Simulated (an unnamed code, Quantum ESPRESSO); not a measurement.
# CaH2O2 (Portlandite): modes at Γ and the response to a field

Aim: the zone-centre modes of CaH2O2 (Portlandite).

Method: DFT LDA, scalar-relativistic, plane waves, JTH PAW pseudopotentials, in Quantum ESPRESSO 7.5.

Most raw output is cut from this account.

## Step 1: The starting structure

Symmetry: P-3m1, No. 164, trigonal system. Conventional cell: a = 3.589 Å, b = 3.589 Å, c = 4.911 Å, α = 90.00°, β = 90.00°, γ = 120.00°. Nearest to Ca lie 6 O at 2.37 Å. Nearest to H lie 1 O at 0.95 Å. Nearest to O lie 1 H at 0.95 Å and 3 Ca at 2.37 Å. Farther neighbours and most contacts between anions are not listed.

As a file:

```cif
data_structure
_symmetry_space_group_name_H-M 'P 1'
_symmetry_Int_Tables_number 1
_cell_length_a 3.5890
_cell_length_b 3.5890
_cell_length_c 4.9110
_cell_angle_alpha 90.000
_cell_angle_beta 90.000
_cell_angle_gamma 120.000
_cell_volume 54.78
loop_
_atom_site_label
_atom_site_type_symbol
_atom_site_fract_x
_atom_site_fract_y
_atom_site_fract_z
_atom_site_occupancy
Ca1 Ca 0.00000 0.00000 0.00000 1
H2 H 0.33333 0.66667 0.57150 1
H3 H 0.66667 0.33333 0.42850 1
O4 O 0.33333 0.66667 0.76590 1
O5 O 0.66667 0.33333 0.23410 1
```

## Step 2: A probe with smearing

Before anything dear is run, a loose run with smearing shows whether this is a metal and how far the cell is from rest.

File probe.in:

```
&CONTROL
  calculation = 'scf'
  prefix      = 'x'
  outdir      = './tmp'
  pseudo_dir  = './pseudo'
  tprnfor     = .true.
  tstress     = .true.
  verbosity   = 'high'
/
&SYSTEM
  ibrav       = 0
  nat         = 5
  ntyp        = 3
  ecutwfc     = 50.0
  ecutrho     = 250.0
  occupations = 'smearing'
  smearing    = 'gaussian'
  degauss     = 0.01
/
&ELECTRONS
  conv_thr         = 1.0d-07
  mixing_beta      = 0.7
  electron_maxstep = 100
/
ATOMIC_SPECIES
 Ca     40.0780  Ca.upf
 H       1.0080  H.upf
 O      15.9990  O.upf
CELL_PARAMETERS angstrom
     3.589000000    0.000000000    0.000000000
    -1.794500000    3.108165170    0.000000000
     0.000000000    0.000000000    4.911000000
ATOMIC_POSITIONS crystal
 Ca     0.000000000   0.000000000   0.000000000
 H      0.333333330   0.666666670   0.571500000
 H      0.666666670   0.333333330   0.428500000
 O      0.333333330   0.666666670   0.765900000
 O      0.666666670   0.333333330   0.234100000
K_POINTS automatic
 6 6 4 0 0 0
```

On the command line:

```
$ OMP_NUM_THREADS=1 mpirun -n 4 pw.x -nk 4 -in probe.in > probe.out
```

This step gave:

* volume per atom: 10.96 Å³
* pressure: -2.761 GPa
* gap on the k-mesh: 3.948 eV

A gap of 3.9 eV opens on this mesh, so the crystal is taken as an insulator; the start stands at -2.8 GPa.

## Step 3: Relaxation

The harmonic expansion starts where the forces on the atoms vanish, and stress shifts the frequencies, so cell and atoms are relaxed with tight thresholds.

File relax.in:

```
&CONTROL
  calculation   = 'vc-relax'
  prefix        = 'x'
  outdir        = './tmp'
  pseudo_dir    = './pseudo'
  tprnfor       = .true.
  tstress       = .true.
  forc_conv_thr = 2.0d-05
  etot_conv_thr = 1.0d-07
  nstep         = 40
/
&SYSTEM
  ibrav       = 0
  nat         = 5
  ntyp        = 3
  ecutwfc     = 50.0
  ecutrho     = 250.0
  occupations = 'fixed'
  nbnd        = 14
/
&ELECTRONS
  conv_thr         = 1.0d-11
  mixing_beta      = 0.7
  electron_maxstep = 100
/
&IONS
/
&CELL
  press_conv_thr = 0.1
/
ATOMIC_SPECIES
 Ca     40.0780  Ca.upf
 H       1.0080  H.upf
 O      15.9990  O.upf
CELL_PARAMETERS angstrom
     3.589000000    0.000000000    0.000000000
    -1.794500000    3.108165170    0.000000000
     0.000000000    0.000000000    4.911000000
ATOMIC_POSITIONS crystal
 Ca     0.000000000   0.000000000   0.000000000
 H      0.333333330   0.666666670   0.571500000
 H      0.666666670   0.333333330   0.428500000
 O      0.333333330   0.666666670   0.765900000
 O      0.666666670   0.333333330   0.234100000
K_POINTS automatic
 6 6 4 0 0 0
```

On the command line:

```
$ OMP_NUM_THREADS=1 mpirun -n 4 pw.x -nk 4 -in relax.in > relax.out
```

The steps of the relaxation:

| step | energy less that of the first step (eV) | largest force (eV/Å) | pressure (GPa) | volume (Å³) |
| --- | --- | --- | --- | --- |
| 1 | 0.0000 | 1.4042 | -2.78 | 54.78 |
| 2 | -0.0064 | 1.4181 | -5.93 | 54.01 |
| 3 | -0.0727 | 0.2839 | -2.74 | 52.96 |
| 4 | -0.0852 | 0.2737 | -0.57 | 51.84 |
| 5 | -0.0889 | 0.2537 | 0.12 | 51.26 |
| 6 | -0.0938 | 0.1774 | 0.68 | 50.60 |
| 7 | -0.1003 | 0.2402 | 1.02 | 49.94 |
| 8 | -0.1092 | 0.2511 | 1.19 | 49.22 |
| 9 | -0.1195 | 0.1705 | 1.05 | 48.43 |
| 10 | -0.1247 | 0.0513 | 0.47 | 48.19 |
| 11 | -0.1268 | 0.0398 | -0.01 | 48.40 |
| 12 | -0.1284 | 0.1018 | -0.27 | 48.62 |
| 13 | -0.1292 | 0.0984 | -0.25 | 48.65 |
| 14 | -0.1297 | 0.0476 | -0.10 | 48.55 |
| 15 | -0.1298 | 0.0098 | -0.01 | 48.46 |
| 16 | -0.1298 | 0.0008 | 0.00 | 48.44 |
| 17 | -0.1298 | 0.0001 | 0.00 | 48.44 |
| 18 | -0.1138 | 0.0040 | 0.10 | 48.44 |

| conventional cell, symmetrised | before | after | change |
| --- | --- | --- | --- |
| a (Å) | 3.589 | 3.489 | -2.8 % |
| b (Å) | 3.589 | 3.489 | -2.8 % |
| c (Å) | 4.911 | 4.596 | -6.4 % |
| volume (Å³/atom) | 10.96 | 9.69 | -11.6 % |

The atoms that moved most (Å, as changes of fractional coordinates times the final cell):

```
atom     dx     dy      dz  length
  H2  0.000  0.000  -0.149   0.149
  H3  0.000  0.000   0.149   0.149
  O4  0.000  0.000  -0.062   0.062
  O5  0.000  0.000   0.062   0.062
```

Final coordinates:

```cif
data_structure
_symmetry_space_group_name_H-M 'P 1'
_symmetry_Int_Tables_number 1
_cell_length_a 3.4886
_cell_length_b 3.4886
_cell_length_c 4.5959
_cell_angle_alpha 90.000
_cell_angle_beta 90.000
_cell_angle_gamma 120.000
_cell_volume 48.44
loop_
_atom_site_label
_atom_site_type_symbol
_atom_site_fract_x
_atom_site_fract_y
_atom_site_fract_z
_atom_site_occupancy
Ca1 Ca 0.00000 0.00000 0.00000 1
H2 H 0.33333 0.66667 0.53911 1
H3 H 0.66667 0.33333 0.46089 1
O4 O 0.33333 0.66667 0.75232 1
O5 O 0.66667 0.33333 0.24768 1
```

The last row of the table of steps is pw.x's closing run on a basis chosen anew for the final cell, so its energy can jump.

Numbers from this step:

```yaml
volume_per_atom: 9.688 Å³
pressure: 0.09467 GPa
gap_on_the_k_mesh: 4.378 eV
```

The volume changes by -11.6 % from the cell with which this run began.

## Step 4: Self-consistent run for the response

Perturbation theory inherits every error of the wavefunctions, so the threshold is set near the limit of the arithmetic. With a gap, occupations are fixed, which also allows the response to an electric field.

File scf.in:

```
&CONTROL
  calculation = 'scf'
  prefix      = 'x'
  outdir      = './tmp'
  pseudo_dir  = './pseudo'
  tprnfor     = .true.
  tstress     = .true.
/
&SYSTEM
  ibrav       = 0
  nat         = 5
  ntyp        = 3
  ecutwfc     = 50.0
  ecutrho     = 250.0
  occupations = 'fixed'
  nbnd        = 14
/
&ELECTRONS
  conv_thr         = 1.0d-12
  mixing_beta      = 0.7
  electron_maxstep = 100
/
ATOMIC_SPECIES
 Ca     40.0780  Ca.upf
 H       1.0080  H.upf
 O      15.9990  O.upf
CELL_PARAMETERS angstrom
     3.488588382    0.000000000    0.000000000
    -1.744294191    3.021206163    0.000000000
     0.000000000    0.000000000    4.595890132
ATOMIC_POSITIONS crystal
 Ca     0.000000000   0.000000000   0.000000000
 H      0.333333333   0.666666667   0.539108712
 H      0.666666667   0.333333333   0.460891288
 O      0.333333333   0.666666667   0.752315504
 O      0.666666667   0.333333333   0.247684496
K_POINTS automatic
 6 6 4 0 0 0
```

On the command line:

```
$ OMP_NUM_THREADS=1 mpirun -n 4 pw.x -nk 4 -in scf.in > scf.out
```

The cell stands at 0.095 GPa, close enough for phonons.

## Step 5: Linear response at Γ

At q = 0 one unit cell holds all displacements; symmetry groups them into irreducible representations that are solved one by one. The response to a field gives ε∞ and the Born charges, which polar modes need.

File ph.in:

```
phonons
&INPUTPH
  prefix = 'x'
  outdir = './tmp'
  fildyn = 'g.dyn'
  tr2_ph = 1.0d-18
  epsil  = .true.
/
0.000000000 0.000000000 0.000000000
```

On the command line:

```
$ OMP_NUM_THREADS=1 mpirun -n 4 ph.x -nk 4 -in ph.in > ph.out
```

Numbers from this step:

```
miss of the charge sum rule                                       : 0.004760 e
largest acoustic frequency at the zone centre before the sum rule : 0.79 cm⁻¹
highest optical zone-centre mode (no LO-TO term)                  : 3625 cm⁻¹
lowest optical zone-centre mode                                   : 207.9 cm⁻¹
mean high-frequency dielectric constant                           : 2.911
largest Born charge in size (third of the trace)                  : 2.314 e
```

Born charge (rows field, columns displacement), before the sum rule (e), principal values of the symmetric part by kind of site:

```
atom  atoms with these values    low  middle   high   mean
 Ca1                        1   2.11    2.41   2.41   2.31
  H2                        2   0.43    0.47   0.47   0.46
  O4                        2  -1.67   -1.67  -1.48  -1.61
```

In full for O4:

```
-1.67  0.00  0.00
 0.00 -1.67  0.00
 0.00  0.00 -1.48
```

High-frequency dielectric tensor:

```
2.98 0.00 0.00
0.00 2.98 0.00
0.00 0.00 2.76
```

The acoustic modes at Γ come out as far as 0.8 cm⁻¹ from zero, where they should vanish, a small numerical error; the Born charges miss their sum rule by 0.0048 e, which is good.

## Step 6: Modes with the sum rule

A rigid shift of the crystal must cost nothing, but grids and finite bases break this; the acoustic sum rule is imposed before the matrix is diagonalised again. With Born charges the intensities follow, and the static dielectric tensor.

File dynmat.in:

```
&INPUT
  fildyn = 'g.dyn'
  asr    = 'simple'
  fileig = 'dynmat.eig'
  lperm  = .true.
/
```

On the command line:

```
$ dynmat.x -in dynmat.in > dynmat.out
```

Numbers from this step:

| Quantity | Value |
| --- | --- |
| lowest optical zone-centre mode | 207.8 cm⁻¹ |
| mean static dielectric constant | 17.64 |

Unit eigenvectors of the mass-weighted matrix after the sum rule; no LO-TO term. The modes at Γ (shares of kinetic energy by element, %):

```
mode  frequency (cm⁻¹)  symmetry  Ca %  H %  O %
   1               0.0  acoustic    54    3   43
   2               0.0  acoustic    54    3   43
   3               0.0  acoustic    54    3   43
   4             207.8        Eu     6   71   23
   5             207.8        Eu     6   71   23
   6             267.0        Eg     0    1   99
   7             267.0        Eg     0    1   99
   8             322.4        Eu    40   27   33
   9             322.4        Eu    40   27   33
  10             358.8       A2u    46    3   51
  11             396.1       A1g     0    6   94
  12             749.6        Eg     0   99    1
  13             749.6        Eg     0   99    1
  14            3588.4       A1g     0   94    6
  15            3624.5       A2u     0   94    6
```

Displacements in mode 5 (207.8 cm⁻¹), the largest set to 1:
```
Ca1 -0.01  0.06  0.00
H2  -0.20  1.00  0.00
H3  -0.20  1.00  0.00
O4   0.03 -0.14  0.00
O5   0.03 -0.14  0.00
```

Displacements in mode 15 (3624.5 cm⁻¹), the largest set to 1:
```
Ca1  0.00  0.00  0.00
H2   0.00  0.00  1.00
H3   0.00  0.00  1.00
O4   0.00  0.00 -0.06
O5   0.00  0.00 -0.06
```

Degenerate modes summed, no LO-TO term. Lines of the infrared spectrum (strongest = 100):

| position (cm⁻¹) | lines merged | label | IR intensity, relative |
| --- | --- | --- | --- |
| 208 | 2 | Eu | 100 |
| 267 | 2 | Eg | 0.0 |
| 322 | 2 | Eu | 6.8 |
| 359 | 1 | A2u | 14 |
| 396 | 1 | A1g | 0.0 |
| 750 | 2 | Eg | 0.0 |
| 3588 | 1 | A1g | 0.0 |
| 3625 | 1 | A2u | 29 |

Static dielectric tensor (ions relaxed, fixed cell):

```
24.08  0.00  0.00
 0.00 24.08  0.00
 0.00  0.00  4.77
```

The rule moves no optical mode by more than 0.1 cm⁻¹.

## Step 7: Sum rules set otherwise (asr no)

Without the rule the raw error of the acoustic modes shows.

File dynmat.in:

```
&INPUT
  fildyn = 'g.dyn'
  asr    = 'no'
  fileig = 'dynmat.eig'
  lperm  = .true.
/
```

On the command line:

```
$ dynmat.x -in dynmat.in > dynmat.out
```

Read from the output:

```
lowest optical zone-centre mode : 207.9 cm⁻¹
mean static dielectric constant : 17.66
```

Zone-centre frequencies as printed; negative means imaginary. Modes:

| mode | frequency (cm⁻¹) |
| --- | --- |
| 1 | -0.54 |
| 2 | 0.79 |
| 3 | 0.79 |
| 4 | 207.9 |
| 5 | 207.9 |
| 6 | 266.9 |
| 7 | 266.9 |
| 8 | 322.4 |
| 9 | 322.4 |
| 10 | 358.8 |
| 11 | 396.1 |
| 12 | 749.6 |
| 13 | 749.6 |
| 14 | 3588 |
| 15 | 3625 |

Against the first rule no mode moves by more than 0.8 cm⁻¹.

## Step 8: Sum rules set otherwise (asr crystal)

The rule can be imposed in more than one way; the choices should agree where the raw error is small.

File dynmat.in:

```
&INPUT
  fildyn = 'g.dyn'
  asr    = 'crystal'
  fileig = 'dynmat.eig'
  lperm  = .true.
/
```

On the command line:

```
$ dynmat.x -in dynmat.in > dynmat.out
```

Read from the output:

* mean static dielectric constant: 17.64

Zone-centre frequencies as printed; negative means imaginary. Modes:

```
mode  frequency (cm⁻¹)
   1                 0
   2                 0
   3                 0
   4             207.9
   5             207.9
   6             266.9
   7             266.9
   8             322.4
   9             322.4
  10             358.8
  11             396.1
  12             749.6
  13             749.6
  14              3588
  15              3625
```

Against the first rule no mode moves by more than 0.1 cm⁻¹.

## Step 9: The LO-TO splitting (1 0 0)

A longitudinal polar mode sets up a macroscopic field that stiffens it; the term hangs on the direction from which q goes to zero.

File dynmat.in:

```
&INPUT
  fildyn = 'g.dyn'
  asr    = 'simple'
  fileig = 'dynmat.eig'
  q(1)   = 1.0
  q(2)   = 0.0
  q(3)   = 0.0
/
```

On the command line:

```
$ dynmat.x -in dynmat.in > dynmat.out
```

Numbers from this step:

```
highest mode moved by the LO-TO term : 604.2 cm⁻¹
```

Zone-centre frequencies as printed; negative means imaginary. Modes:

| mode | frequency (cm⁻¹) |
| --- | --- |
| 1 | 0 |
| 2 | 0 |
| 3 | 0 |
| 4 | 207.8 |
| 5 | 267 |
| 6 | 267 |
| 7 | 315.1 |
| 8 | 322.4 |
| 9 | 358.8 |
| 10 | 396.1 |
| 11 | 604.2 |
| 12 | 749.6 |
| 13 | 749.6 |
| 14 | 3588 |
| 15 | 3625 |

The field moves 2 modes; the highest of them now lies at 604 cm⁻¹, where the highest that moved away lay at 322.

## Step 10: Modes along a direction of q (0 0 1)

File dynmat.in:

```
&INPUT
  fildyn = 'g.dyn'
  asr    = 'simple'
  fileig = 'dynmat.eig'
  q(1)   = 0.0
  q(2)   = 0.0
  q(3)   = 1.0
/
```

On the command line:

```
$ dynmat.x -in dynmat.in > dynmat.out
```

Numbers from this step:

| Quantity | Value |
| --- | --- |
| highest mode moved by the LO-TO term | 3650 cm⁻¹ |

Zone-centre frequencies as printed; negative means imaginary. Modes:

```
mode  frequency (cm⁻¹)
   1                 0
   2                 0
   3                 0
   4             207.8
   5             207.8
   6               267
   7               267
   8             322.4
   9             322.4
  10             396.1
  11             468.1
  12             749.6
  13             749.6
  14              3588
  15              3650
```

The field moves 2 modes; the highest of them now lies at 3650 cm⁻¹, where the highest that moved away lay at 3624.

## Step 11: The LO-TO splitting (1 1 1)

File dynmat.in:

```
&INPUT
  fildyn = 'g.dyn'
  asr    = 'simple'
  fileig = 'dynmat.eig'
  q(1)   = 1.0
  q(2)   = 1.0
  q(3)   = 1.0
/
```

On the command line:

```
$ dynmat.x -in dynmat.in > dynmat.out
```

Read from the output:

- highest mode moved by the LO-TO term: 3633 cm⁻¹

Zone-centre frequencies as printed; negative means imaginary. Modes:

```
mode  frequency (cm⁻¹)
   1                 0
   2                 0
   3                 0
   4             207.8
   5               267
   6               267
   7             310.9
   8             322.4
   9             343.5
  10             396.1
  11             553.1
  12             749.6
  13             749.6
  14              3588
  15              3633
```

The field moves 4 modes; the highest of them now lies at 3633 cm⁻¹, where the highest that moved away lay at 3624.

## Step 12: A second program

The same cell goes through another code, with its own cutoff. The potentials differ. Its k mesh is centred on Γ.

This step: DFT LDA, scalar-relativistic, plane waves, PAW (unnamed code).

File input.yaml:

```yaml
crystal:
  lattice:
    - [3.4885883823, 0.0, 0.0]
    - [-1.7442941909, 3.0212061625, 0.0]
    - [0.0, 0.0, 4.595890132]
  atoms:
    - { symbol: Ca, position: [0.0, 0.0, 0.0] }
    - { symbol: H, position: [0.3333333333, 0.6666666667, 0.5391087121] }
    - { symbol: H, position: [0.6666666667, 0.3333333333, 0.4608912879] }
    - { symbol: O, position: [0.3333333333, 0.6666666667, 0.7523155035] }
    - { symbol: O, position: [0.6666666667, 0.3333333333, 0.2476844965] }
kpoints:
  mp_grid: { grid: [6, 6, 4] }
hamiltonian:
  xc: lda
scf:
  occupations: { method: fixed }
output:
  eigenvalues: true
phonons:
  method: dfpt
  dielectric: true
  rigid_motions: translations
```

On the command line:

```
$ dft run input.yaml --threads 4 --pin off --max-ram 8192MiB --backend cpu --events-out ev --progress --plain --runs-dir out
```

Elapsed: 16 s, on 4 threads; peak memory 0.47 GiB.

Read from the output:

```
gap on the k-mesh                                : 4.391 eV
sum-rule residual before enforcement             : 4.65e-5 eV/Å²
miss of the charge sum rule                      : 0.002101 e
estimated error of the dielectric tensor         : 0.006596
estimated error of the Born charges              : 0.01143 e
highest optical zone-centre mode (no LO-TO term) : 3598 cm⁻¹
lowest optical zone-centre mode                  : 255.2 cm⁻¹
mean high-frequency dielectric constant          : 2.915
largest Born charge in size (third of the trace) : 2.315 e
mean static dielectric constant                  : 13.21
highest mode moved by the LO-TO term             : 3624 cm⁻¹
```

Transverse modes. Infrared lines, with heights relative to the strongest:

```
position (cm⁻¹)  label  IR intensity ((D/Å)²/amu), degenerate modes summed, relative
            255     Eu                                                           100
            268     Eg                                                           0.0
            330     Eu                                                           0.3
            358    A2u                                                            14
            396    A1g                                                           0.0
            764     Eg                                                           0.0
           3561    A1g                                                           0.0
           3598    A2u                                                            28
```

## Step 13: Side by side: QE JTH and the unnamed code, PAW

Numbers from this step:

```
root-mean-square difference : 23.25 cm⁻¹
largest difference          : 47.32 cm⁻¹
```

The 12 of 12 modes that differ most. Frequencies side by side:

| q (reciprocal lattice) | mode | QE JTH (cm⁻¹) | unnamed code, PAW (cm⁻¹) |
| --- | --- | --- | --- |
| 0 0 0 | 4 | 207.8 | 255.2 |
| 0 0 0 | 5 | 207.8 | 255.2 |
| 0 0 0 | 6 | 267 | 267.7 |
| 0 0 0 | 7 | 267 | 267.7 |
| 0 0 0 | 8 | 322.4 | 329.7 |
| 0 0 0 | 9 | 322.4 | 329.7 |
| 0 0 0 | 10 | 358.8 | 358.1 |
| 0 0 0 | 11 | 396.1 | 395.5 |
| 0 0 0 | 12 | 749.6 | 764.5 |
| 0 0 0 | 13 | 749.6 | 764.5 |
| 0 0 0 | 14 | 3588 | 3561 |
| 0 0 0 | 15 | 3625 | 3598 |

The two runs side by side. Further quantities:

```csv
quantity,QE JTH,"unnamed code, PAW"
mean ε∞,2.911,2.915
"largest Born charge in size (e; the first before, the second after the charge sum rule)",2.314,2.315
```

At the zone centre the largest difference (acoustic modes at Γ apart) is 1 % of the highest mode, but 23 % of the mode at 208 cm⁻¹ on which it sits.

## Step 14: Summary of results

```
space group after relaxation                                           : P-3m1
volume per atom                                                        : 9.69 Å³
gap on the k-mesh                                                      : 4.38 eV
highest optical zone-centre mode (no LO-TO term)                       : 3625 cm⁻¹
lowest optical zone-centre mode                                        : 207.8 cm⁻¹
highest mode moved by the LO-TO term                                   : 3650 cm⁻¹
mean high-frequency dielectric constant                                : 2.91
largest Born charge in size (third of the trace)                       : 2.31 e
mean static dielectric constant                                        : 17.6
imaginary optical modes at the zone centre (no q mesh in this session) : none
largest difference from the unnamed code, PAW                                    : 47.3 cm⁻¹
```

**Reading.** At the LDA level the optical modes of CaH2O2 (Portlandite) at the zone centre (no LO-TO term) run from 208 to 3625 cm⁻¹. Along the directions run, the highest mode that the macroscopic field moves lies at 3650 cm⁻¹. Lattice motion raises the mean dielectric constant from 2.911 to 17.64. Of the 12 optical modes, 6 are infrared active alone and 6 are Raman active alone; inversion symmetry keeps the two sets apart. QE JTH and the unnamed code, PAW differ by 23.2 cm⁻¹ in the root mean square and by 47.3 cm⁻¹ at most, 1.3 % of the highest mode compared (acoustic modes at Γ left out); the two use different potentials, and the cell was not relaxed for the second set. These are harmonic frequencies at zero temperature: anharmonic shifts and linewidths and thermal expansion are left out.

[Host names and launcher messages were left out of these logs when they were recorded.]

[Logs are printed without paths, hosts, clocks, repeated set-up lines and the standing remarks that a program may print on its own settings, such as how far it seeks lower states.]

[Hosts, paths, dates, database ids (printed as entryN), source tags and the programs' standing remarks are cut or masked in the printed files.]
